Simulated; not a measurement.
**TbS: which magnetic order is lowest**

Aim: find out whether TbS carries moments, and which collinear order costs least.

Main program and level: unnamed code; r²SCAN with U = 2.4 eV on Tb f; plane-wave spin-polarised DFT, collinear, default PAW files, self-consistent single point.

In doubt: a part-filled 4f shell, where there is one, can sit in one of many states (steps 2, 3, 4), so energies may not be the lowest and differences between runs may mislead.

## 1. Set-up

It takes space group Fm-3m (No. 225, cubic). The conventional cell has a = 5.516 Å, b = 5.516 Å, c = 5.516 Å, α = 90.00°, β = 90.00°, γ = 90.00°. Nearest to Tb lie 6 S at 2.76 Å. S has 6 Tb at 2.76 Å nearest. Farther neighbours and most contacts between anions are not listed.

## 2. Start 1: ferro +

The density is converged from the given moments; the state reached depends on that start.

All moments start parallel, the simplest order.

Input file input.yaml:

```yaml
crystal:
  lattice:
    - [0.0, 2.758, 2.758]
    - [2.758, 0.0, 2.758]
    - [2.758, 2.758, 0.0]
  atoms:
    - { symbol: Tb, position: [0.0, 0.0, 0.0], spin: 6.0 }
    - { symbol: S, position: [0.5, 0.5, 0.5] }
magnetization:
  spin_polarized: true
kpoints:
  mp_grid: { grid: [10, 10, 10] }
hamiltonian:
  xc: r2scan
  hubbard: { sites: [{ species: Tb, l: f, u_eff: 2.4 }] }
scf:
  occupations: { method: fermi_dirac, width: 0.05 }
  lower_state_search: "off"
checkpoint:
  write: ground.run
  compress: false
  write_wavefunctions: false
  write_every: 100000
```

Run with:

```console
$ dft run input.yaml --threads 2 --pin off --max-ram 5120MiB --backend cpu --events-out ev --progress --plain --runs-dir out
```

Numbers of over 12 decimals in the logs are rounded to 6 here.

Output:

```text
Tb: projections on atomic orbitals take those of the free atom [Kr 4d10] 4f9 5s2 5p6 5d0 6s2, of charge +0.00 (hamiltonian.pseudopotentials.projection_atoms); the dataset's partial waves leave at most 4.5e-4 of an orbital's norm unspanned inside its sphere
S: projections on atomic orbitals take those of the free atom [Ne] 3s2 3p4, of charge +0.00 (hamiltonian.pseudopotentials.projection_atoms); the dataset's partial waves leave at most 1.6e-7 of an orbital's norm unspanned inside its sphere
Engine: dft, aarch64-unknown-linux-gnu
Pseudopotentials: kind: paw
Pseudopotential: Tb, paw, valence charge 19, recommended cutoff 500 eV (meta_gga), Tb.paw
Pseudopotential: S, paw, valence charge 6, recommended cutoff 500 eV (meta_gga), S.paw
Functional definition: r2SCAN
  parameter k0 = 0.174
  parameter k1 = 0.065
  parameter a1 = 4.9479
  exchange = r2scan_x(k0 = k0, k1 = k1, a1 = a1)
  correlation = r2scan_c
Crystal: 2 atoms, lattice volume = 41.958 Å³
Basis set: ecut = 500 eV, 1067 PW (Γ), exchange–correlation on 120×120×120 points (64 copies of the dense FFT grid, shifted against one another)
Bands: 20, of which v1, the nominal top of the filled ones, is band 13 counted from 1 (12 counted from 0)
Symmetry: 48 space group operations
Space group: Fm-3m (ITA 225), of the structure as read, at distance tolerance 3.5e-5 Å
Magnetic group: BNS 225.116 (UNI 1618), of the structure as read, at distance tolerance 3.5e-5 Å
k-points: 47 of 1000
Non-local potential: Tb, projectors of the file, l = 0: 3, l = 1: 2, l = 2: 2, l = 3: 3
Non-local potential: S, projectors of the file, l = 0: 2, l = 1: 2, l = 2: 2
PAW form: soft (Blöchl's): semilocal exchange-correlation on the pseudo side does not see the compensation charge
PAW frozen core: Tb, regenerated for the run's functional (the file was generated under x = pbe(κ = 0.804, μ = 0.219515), c = pbe(β = 0.066725))
PAW frozen core: S, regenerated for the run's functional (the file was generated under x = pbe(κ = 0.804, μ = 0.219515), c = pbe(β = 0.066725))
PAW one-centre angular grid: Tb, 2702 points (default); XC on 160 Gauss nodes
PAW one-centre angular grid: S, 302 points (default); XC on 160 Gauss nodes
Initial density: superposition of atomic densities (chi_scale 0.1, normalization cell)
Starting moments: Σ|m| = 6 μB on 1 of 2 sites
Initial wavefunctions: pseudopotential atomic-orbital guess
Functional: x = r2scan, c = r2scan; τ floored in thin density (d = 2e-4 eV/Å³)
SCF iter   1: F=-10852.432926 eV  HF=-10863.822313 eV  |F-HF|=1.14e1  |Δ(HF+E_count)|=         —  Δρ=3.74e-1 (↑1.71e-1 ↓3.74e-1)  dr2=1.54e1  dr2_τ=1.64e-1  dr2_m=2.83e1  M=7.293 μB ∫|m|=7.363 μB  β_m=1.00  ethr=3.10e-3  ⟨swp⟩=6.1  Hψ=22728  notcnv=0  defer=5
automatic band count: the SCF goes on with 24 bands, as 20 were too few: the levels above may hold too much charge
preconditioner: auto → Kerker (q_TF=auto, 2.503 Å⁻¹)  [metal: Δε(μ)=0.048 eV  Ē_g=14.914 eV  σ=0.050 eV  W_gap=0.23  n_scr=14 (ndim 8)  ℏωp=27.5 eV  f_vac=0.000  D(μ)=1.50/eV (n_scr^D=14)]
spin=Collinear: Kerker preconditioning applied to the charge; magnetization (m = ρ↑ − ρ↓) channel mixes plain (no charge-response kernel on spin).
SCF iter   2: F=-10855.939174 eV  HF=-10854.490705 eV  |F-HF|=1.45e0  |Δ(HF+E_count)|=    9.33e0  Δρ=1.66e-1 (↑4.43e-2 ↓1.66e-1)  dr2=5.97e0  dr2_τ=4.75e-2  dr2_m=3.73e0  M=5.148 μB ∫|m|=5.334 μB  β_m=0.30  ethr=3.10e-3  ⟨swp⟩=3.6  Hψ=7717  notcnv=0  defer=217  κ⁻¹=1.0e0(r=1)
SCF iter   3: F=-10863.715630 eV  HF=-10859.992007 eV  |F-HF|=3.72e0  |Δ(HF+E_count)|=    5.50e0  Δρ=5.92e-2 (↑2.29e-2 ↓5.92e-2)  dr2=2.61e0  dr2_τ=5.96e-2  dr2_m=1.59e-1  M=6.424 μB ∫|m|=6.567 μB  β_m=1.00  ethr=3.10e-3  ⟨swp⟩=4.0  Hψ=5831  notcnv=0  defer=362  κ⁻¹=9.0e-4(r=2)
SCF iter   4: F=-10865.548272 eV  HF=-10862.175399 eV  |F-HF|=3.37e0  |Δ(HF+E_count)|=    2.18e0  Δρ=6.04e-2 (↑2.35e-2 ↓6.04e-2)  dr2=4.35e-1  dr2_τ=1.10e-2  dr2_m=6.51e-1  M=5.734 μB ∫|m|=5.892 μB  β_m=0.30  ethr=3.10e-3  ⟨swp⟩=3.2  Hψ=5399  notcnv=0  defer=271  κ⁻¹=8.4e-5(r=3)
SCF iter   5: F=-10866.652140 eV  HF=-10864.267995 eV  |F-HF|=2.38e0  |Δ(HF+E_count)|=    2.09e0  Δρ=4.19e-2 (↑1.47e-2 ↓4.19e-2)  dr2=2.19e-1  dr2_τ=8.54e-3  dr2_m=2.97e-1  M=5.785 μB ∫|m|=5.931 μB  β_m=1.00  ethr=1.74e-3  ⟨swp⟩=2.4  Hψ=5299  notcnv=0  defer=303  κ⁻¹=2.0e-5(r=4)
SCF iter   6: F=-10866.944206 eV  HF=-10866.190283 eV  |F-HF|=7.54e-1  |Δ(HF+E_count)|=    1.92e0  Δρ=1.77e-2 (↑1.77e-2 ↓9.93e-3)  dr2=1.40e-1  dr2_τ=2.41e-3  dr2_m=1.82e-2  M=5.781 μB ∫|m|=5.925 μB  β_m=1.00  ethr=8.75e-4  ⟨swp⟩=2.2  Hψ=4351  notcnv=0  defer=303  κ⁻¹=1.6e-6(r=5)
SCF iter   7: F=-10867.021134 eV  HF=-10866.614354 eV  |F-HF|=4.07e-1  |Δ(HF+E_count)|=   4.24e-1  Δρ=1.91e-2 (↑1.16e-2 ↓1.91e-2)  dr2=8.39e-2  dr2_τ=1.12e-3  dr2_m=3.94e-2  M=5.935 μB ∫|m|=6.044 μB  β_m=1.00  ethr=5.60e-4  ⟨swp⟩=2.5  Hψ=5032  notcnv=0  defer=300  κ⁻¹=6.1e-7(r=6)
SCF iter   8: F=-10866.774199 eV  HF=-10866.977699 eV  |F-HF|=2.04e-1  |Δ(HF+E_count)|=   3.63e-1  Δρ=3.13e-2 (↑3.02e-2 ↓3.13e-2)  dr2=5.77e-1  dr2_τ=4.06e-3  dr2_m=8.76e-3  M=6.024 μB ∫|m|=6.110 μB  β_m=1.00  ethr=3.36e-4  ⟨swp⟩=3.1  Hψ=4974  notcnv=0  defer=300  κ⁻¹=2.1e-8(r=7)
SCF iter   9: F=-10867.054059 eV  HF=-10866.929622 eV  |F-HF|=1.24e-1  |Δ(HF+E_count)|=   4.81e-2  Δρ=1.24e-2 (↑2.35e-3 ↓1.24e-2)  dr2=5.59e-2  dr2_τ=1.84e-3  dr2_m=1.43e-2  M=5.910 μB ∫|m|=6.014 μB  β_m=0.30  ethr=3.36e-4  ⟨swp⟩=3.4  Hψ=5686  notcnv=0  defer=299  κ⁻¹=2.0e-8(r=8)
SCF iter  10: F=-10867.034162 eV  HF=-10867.016038 eV  |F-HF|=1.81e-2  |Δ(HF+E_count)|=   8.64e-2  Δρ=1.18e-2 (↑3.75e-3 ↓1.18e-2)  dr2=6.80e-2  dr2_τ=3.54e-4  dr2_m=7.87e-3  M=5.892 μB ∫|m|=5.995 μB  β_m=0.30  ethr=2.23e-4  ⟨swp⟩=2.2  Hψ=4805  notcnv=0  defer=305  κ⁻¹=2.1e-7(r=8)
[...]
spin-set hold released at iteration 11 (site moments contracting): the magnetisation degrees of freedom join the quasi-Newton model from the next iteration; the mixer history was flushed
[...]
SCF iter  13: F=-10867.094923 eV  HF=-10867.080628 eV  |F-HF|=1.43e-2  |Δ(HF+E_count)|=   1.46e-3  Δρ=2.35e-3 (↑2.23e-3 ↓2.35e-3)  dr2=2.07e-3  dr2_τ=6.59e-5  dr2_m=3.25e-5  M=5.994 μB ∫|m|=6.075 μB  β_m=1.20  ethr=1.50e-5  ⟨swp⟩=2.0  Hψ=4454  notcnv=0  defer=301  κ⁻¹=5.8e-2(r=2)
SCF iter  14: F=-10867.096384 eV  HF=-10867.090926 eV  |F-HF|=5.46e-3  |Δ(HF+E_count)|=   1.03e-2  Δρ=1.34e-3 (↑1.33e-3 ↓1.34e-3)  dr2=8.47e-4  dr2_τ=1.97e-5  dr2_m=1.92e-5  M=6.008 μB ∫|m|=6.087 μB  β_m=1.20  ethr=8.26e-6  ⟨swp⟩=2.0  Hψ=3749  notcnv=0  defer=301  κ⁻¹=1.2e-2(r=3)
SCF iter  15: F=-10867.097074 eV  HF=-10867.097170 eV  |F-HF|=9.67e-5  |Δ(HF+E_count)|=   6.24e-3  Δρ=7.08e-4 (↑3.22e-4 ↓7.08e-4)  dr2=3.30e-4  dr2_τ=4.25e-7  dr2_m=1.86e-5  M=6.027 μB ∫|m|=6.102 μB  β_m=1.20  ethr=3.39e-6  ⟨swp⟩=2.0  Hψ=3828  notcnv=0  defer=301  κ⁻¹=8.6e-4(r=4)
SCF iter  16: F=-10867.097081 eV  HF=-10867.097214 eV  |F-HF|=1.34e-4  |Δ(HF+E_count)|=   4.40e-5  Δρ=6.68e-4 (↑1.85e-4 ↓6.68e-4)  dr2=2.30e-4  dr2_τ=2.40e-7  dr2_m=2.75e-5  M=6.028 μB ∫|m|=6.103 μB  β_m=1.20  ethr=1.32e-6  ⟨swp⟩=1.0  Hψ=2869  notcnv=0  defer=302  κ⁻¹=6.0e-5(r=5)
SCF iter  17: F=-10867.097136 eV  HF=-10867.097168 eV  |F-HF|=3.16e-5  |Δ(HF+E_count)|=   4.65e-5  Δρ=2.70e-4 (↑7.71e-5 ↓2.70e-4)  dr2=4.41e-5  dr2_τ=7.26e-8  dr2_m=5.39e-6  M=6.028 μB ∫|m|=6.103 μB  β_m=1.20  ethr=9.20e-7  ⟨swp⟩=1.6  Hψ=2679  notcnv=0  defer=302  κ⁻¹=1.8e-5(r=6)
SCF iter  18: F=-10867.097161 eV  HF=-10867.097155 eV  |F-HF|=5.93e-6  |Δ(HF+E_count)|=   1.32e-5  Δρ=5.66e-5 (↑5.55e-5 ↓5.66e-5)  dr2=2.53e-6  dr2_τ=3.24e-8  dr2_m=8.77e-9  M=6.027 μB ∫|m|=6.102 μB  β_m=1.20  ethr=1.76e-7  ⟨swp⟩=2.4  Hψ=3097  notcnv=0  defer=302  κ⁻¹=7.0e-6(r=7)
SCF iter  19: F=-10867.097159 eV  HF=-10867.097164 eV  |F-HF|=4.76e-6  |Δ(HF+E_count)|=   9.32e-6  Δρ=1.63e-4 (↑3.18e-5 ↓1.63e-4)  dr2=9.42e-6  dr2_τ=3.42e-8  dr2_m=2.30e-6  M=6.026 μB ∫|m|=6.102 μB  β_m=1.20  ethr=1.01e-8  ⟨swp⟩=2.2  Hψ=3198  notcnv=0  defer=302  κ⁻¹=1.0e-6(r=8)
SCF iter  20: F=-10867.097162 eV  HF=-10867.097164 eV  |F-HF|=2.48e-6  |Δ(HF+E_count)|=   3.28e-7  Δρ=8.66e-5 (↑2.32e-5 ↓8.66e-5)  dr2=4.07e-6  dr2_τ=4.61e-9  dr2_m=4.56e-7  M=6.026 μB ∫|m|=6.101 μB  β_m=1.20  ethr=1.01e-8  ⟨swp⟩=2.0  Hψ=2620  notcnv=0  defer=302  κ⁻¹=6.4e-6(r=8)
SCF iter  21: F=-10867.097163 eV  HF=-10867.097164 eV  |F-HF|=3.63e-7  |Δ(HF+E_count)|=   8.65e-7  Δρ=2.27e-5 (↑1.46e-5 ↓2.27e-5)  dr2=5.73e-7  dr2_τ=2.10e-9  dr2_m=1.13e-8  M=6.026 μB ∫|m|=6.101 μB  β_m=1.20  ethr=1.01e-8  ⟨swp⟩=2.2  Hψ=2916  notcnv=0  defer=302  κ⁻¹=4.4e-6(r=8)
SCF iter  22: F=-10867.097163 eV  HF=-10867.097163 eV  |F-HF|=5.42e-10  |Δ(HF+E_count)|=   1.80e-7  Δρ=3.11e-6 (↑2.64e-6 ↓3.11e-6)  dr2=1.67e-8  dr2_τ=1.02e-10  dr2_m=2.13e-10  M=6.026 μB ∫|m|=6.102 μB  ethr=4.00e-10  ⟨swp⟩=1.4  Hψ=5822  notcnv=0
SCF 1 converged in 22 iterations: F = -10867.097163 eV  dr2 = 1.67e-8
  greatest PAW one-centre occupation: 0.995 electrons in one spin orbital (limit 2), on the Tb atom at site 0 (counted from 0), in its partial waves of l = 0
this state was not tested for a lower state beside it, because the mixer in use, unlike msr1, does not test its closes by its own steps (another_mixer; see scf.mixing.algorithm and scf.lower_state_search)
SCF converged after 22 iterations
Magnetization: 6.0264 μB (15.5132 up, 9.4868 down)
Absolute magnetization: 6.1016 μB (∫|ρ↑−ρ↓|, with the PAW one-centre terms)
Spin contamination: 0.0331 ħ² per cell (⟨S²⟩ above its minimum at these occupations)
Per-site moments (μB) at R_I (Å): [(5.973633, 1.137675), (-0.035561, 1.137675)]
Free energy (F): -10867.097163 eV
Harris-Foulkes:  -10867.097163 eV  (|F-HF|=5.42e-10)
Internal energy: -10867.087543 eV  (E = F + TS)
E sigma→0 (E₀):  -10867.092353 eV
Entropy (-TS):   -0.009620 eV (-4.810 meV/atom)
Fermi energy:    14.499251 eV
--- Per-component energies (eV) ---
  E_band       = 1.513788
  E_kinetic    = 467.047950
  E_local      = -2849.093660  (includes V_loc(G=0)·N_el)
  E_nonlocal   = 681.692315
  E_hartree    = 1150.614583
  E_xc         = -276.311444
  E_vxc        = -326.063950  (∫ρ·V_xc dr)
  E_hubbard    = 0.175064  (on-site DFT+U / exact-exchange correction)
  E_vhub       = -9.344550  (the Hubbard potential's part of the band-sum identity)
  E_paw        = -7341.392954  (= ΣΔE_a)
  E_vpaw       = -281.001825  (= ΣTr[D̂ρ^β])
  E_aug_tail   = -0.000001  (compensation charges beyond the density's cutoff)
  E_vtau       = 17.055898  (kinetic-family band-sum trace: ∫τ·v_τ [+ j·A + Jᵃ·Aᵃ] dr)
  E_ewald      = -2700.128456
  E_core_change = 0.309059  (= ΣΔE_core)
  E_smearing   = -0.009620  (= −TS)
  E_closure    = -0.000000  (closes the sum)
  Σ components = -10867.097163   (vs F -10867.097163, Δ=0.00e0)
Occupation matrices written to <dir>
```

Run time: 15 s. Hardware: 2 threads of Arm Neoverse V1, shared host; peak memory 0.47 GiB; 29 s of CPU time.

Site moment by atom:

```
atom  site moment (μB)
 Tb1              5.97
  S2             -0.04
```

The run ends ferromagnetic, with moments up to 5.97 μB.

## 3. Run 2 (antiferro q=(0,0,1/2) +−)

Wavevectors q are in fractions of the reciprocal vectors of the first cell as typed.

Opposed moments come next; the k mesh has the same density, so that energies compare.

This order needs a doubled cell of 4 atoms.

input.yaml, the sections that differ from step 2:

```yaml
crystal:
  lattice:
    - [0.0, 2.758, 2.758]
    - [2.758, 0.0, 2.758]
    - [5.516, 5.516, 0.0]
  atoms:
    - { symbol: Tb, position: [0.0, 0.0, 0.0], spin: 6.0 }
    - { symbol: Tb, position: [0.0, 0.0, 0.5], spin: -6.0 }
    - { symbol: S, position: [0.5, 0.5, 0.25] }
    - { symbol: S, position: [0.5, 0.5, 0.75] }
kpoints:
  mp_grid: { grid: [10, 10, 5] }
# magnetization, hamiltonian, scf, checkpoint: as in step 2
```

Output:

```text
[...]
Crystal: 4 atoms, lattice volume = 83.916 Å³
Basis set: ecut = 500 eV, 2135 PW (Γ), exchange–correlation on 120×120×240 points (64 copies of the dense FFT grid, shifted against one another)
Bands: 38, of which v1, the nominal top of the filled ones, is band 25 counted from 1 (24 counted from 0)
Symmetry: 12 space group operations
[...]
k-points: 58 of 500
[...]
Starting moments: Σ|m| = 12 μB on 2 of 4 sites
Starting magnetic order: antiferromagnet; a translation exchanges its spin sublattices: spin-degenerate at every k-point
[...]
SCF iter   1: F=-21704.829531 eV  HF=-21728.005615 eV  |F-HF|=2.32e1  |Δ(HF+E_count)|=         —  Δρ=2.92e-1 (↑2.92e-1 ↓2.92e-1)  dr2=3.10e1  dr2_τ=3.10e-1  dr2_m=5.69e1  M=0.000 μB ∫|m|=14.956 μB  β_m=1.00  ethr=3.10e-3  ⟨swp⟩=6.2  Hψ=9445  notcnv=0  defer=1
[...]
SCF iter  29: F=-21734.204359 eV  HF=-21734.204359 eV  |F-HF|=3.96e-8  |Δ(HF+E_count)|=   8.55e-7  Δρ=4.50e-6 (↑4.50e-6 ↓4.50e-6)  dr2=4.79e-8  dr2_τ=2.81e-10  dr2_m=4.00e-9  M=0.000 μB ∫|m|=12.550 μB  ethr=1.16e-10  ⟨swp⟩=3.3  Hψ=5374  notcnv=0
SCF 1 converged in 29 iterations: F = -21734.204359 eV  dr2 = 4.79e-8
[...]
SCF converged after 29 iterations
Magnetization: 0.0000 μB (25.0000 up, 25.0000 down)
Absolute magnetization: 12.5498 μB (∫|ρ↑−ρ↓|, with the PAW one-centre terms)
[...]
Per-site moments (μB) at R_I (Å): [(6.047284, 1.137675), (-6.047284, 1.137675), (4.340791275610213e-18, 1.137675), (-2.60007093874667e-17, 1.137675)]
Free energy (F): -21734.204359 eV
[...]
Internal energy: -21734.187504 eV  (E = F + TS)
E sigma→0 (E₀):  -21734.195931 eV
Entropy (-TS):   -0.016855 eV (-4.214 meV/atom)
Fermi energy:    14.456613 eV
[...]
Occupation matrices written to <dir>
```

Run time: 45 s. Hardware: 2 threads; peak memory 0.87 GiB; 88 s of CPU time.

Site moment by atom:

| atom | site moment (μB) |
| --- | --- |
| Tb1 | 6.05 |
| Tb2 | -6.05 |
| S3 | 0.00 |
| S4 | 0.00 |

The run ends antiferromagnetic, with moments up to 6.05 μB, 2.51 meV an atom below the first run in free energy.

## 4. Order 3, typed as antiferro q=(0,1/2,1/2) +−

A self-consistent run from these starting moments shows which magnetic state they lead to.

The cell is doubled to 4 atoms to hold this order.

This run holds the same structure in another cell (b 3.900 → 7.801 Å, c 7.801 → 6.756 Å, α 60.0 → 30.0°, β 60.0 → 54.7°).

input.yaml, the sections that differ from step 3:

```yaml
crystal:
  lattice:
    - [0.0, 2.758, 2.758]
    - [5.516, 0.0, 5.516]
    - [5.516, 2.758, 2.758]
  atoms:
    - { symbol: Tb, position: [0.0, 0.0, 0.0], spin: 6.0 }
    - { symbol: Tb, position: [0.0, 0.5, 0.0], spin: -6.0 }
    - { symbol: S, position: [0.5, 0.0, 0.5] }
    - { symbol: S, position: [0.5, 0.5, 0.5] }
kpoints:
  mp_grid: { grid: [10, 5, 10] }
# magnetization, hamiltonian, scf, checkpoint: as in step 3
```

Output:

```text
[...]
Crystal: 4 atoms, lattice volume = 83.916 Å³
Basis set: ecut = 500 eV, 2157 PW (Γ), exchange–correlation on 120×240×200 points (64 copies of the dense FFT grid, shifted against one another)
Bands: 38, of which v1, the nominal top of the filled ones, is band 25 counted from 1 (24 counted from 0)
Symmetry: 16 space group operations
[...]
k-points: 63 of 500
[...]
Absolute magnetization: 12.1664 μB (∫|ρ↑−ρ↓|, with the PAW one-centre terms)
[...]
Per-site moments (μB) at R_I (Å): [(5.963539, 1.137675), (-5.963539, 1.137675), (0.014143, 1.137675), (-0.014143, 1.137675)]
Free energy (F): -21733.842635 eV
[...]
Internal energy: -21733.819268 eV  (E = F + TS)
E sigma→0 (E₀):  -21733.830951 eV
Entropy (-TS):   -0.023367 eV (-5.842 meV/atom)
Fermi energy:    14.450078 eV
[...]
Occupation matrices written to <dir>
[key lines of the parts left out:]
SCF converged after 22 iterations
Magnetization: 0.0000 μB (25.0000 up, 25.0000 down)
```

Run time: 49 s. Hardware: 2 threads; peak memory 1 GiB; 95 s of CPU time.

Site moment by atom:

```
atom  site moment (μB)
 Tb1              5.96
 Tb2             -5.96
  S3              0.01
  S4             -0.01
```

The run ends antiferromagnetic, with moments up to 5.96 μB, 87.9 meV an atom above the first run in free energy.

## 5. The states side by side

Lowest of the starts tried; no proof of the ground state. Ranking, by row:

```csv
typed order,final state,order kept,energy over the lowest (meV an atom),energy (meV a magnetic atom),largest moment (μB),net moment (μB a cell),atoms
"antiferro q=(0,0,1/2) +-",antiferromagnetic,yes,0,0,6.047,0,4
ferro +,ferromagnetic,yes,2.508,5.016,5.974,6.026,2
"antiferro q=(0,1/2,1/2) +-",antiferromagnetic,yes,90.43,180.9,5.964,0,4
```

## 6. What came out

| Item | Value |
| --- | --- |
| lowest state found | antiferromagnetic (typed antiferro q=(0,0,1/2) +−) |
| largest site moment in that state | 6.05 μB |
| net moment a cell in that state | 0 μB |
| next state | ferromagnetic, 5.02 meV a magnetic atom higher |

What this shows: Of the runs that finished, the antiferromagnetic state from the start «antiferro q=(0,0,1/2) +−» lies lowest, with moments up to 6.05 μB, 5.0 meV a magnetic atom below the next, a ferromagnetic state. The moments on Tb change by no more than 2 % between the orders, so they keep their size.

To bear in mind: Only free energies at a smearing of 0.05 eV are compared; with states at the Fermi level the differences shift at zero width. Only the starts of this study were tried, which is no proof of the ground state: further patterns and wavevectors are not in the ranking. The cell is a database entry; whether it is the phase that this substance takes at low temperature was not checked, so the results belong to this structure alone. The program's own search for lower states was off in the run that this rests on. The orders may have ended in unlike orbital states under U, so the ranking may not be one of magnetic orders alone and the state may not be the lowest. Open f shells have many stationary orbital fillings and no spin–orbit coupling acts here, so the state need not be the lowest and spin-only moments miss the orbital part.

[Logs and program files are shortened in this print: banners, set-up blocks, solver, clock and traceback lines can be left out without a mark of their own.]

[Logs are printed without paths, hosts, clocks, repeated set-up lines and the standing remarks that a program may print on its own settings, such as how far it seeks lower states.]

[Hosts, paths, dates, database ids (printed as entryN), source tags and the programs' standing remarks are cut or masked in the printed files.]

[Where a cell is said to come from a database of computed structures, the database is the Materials Project.]
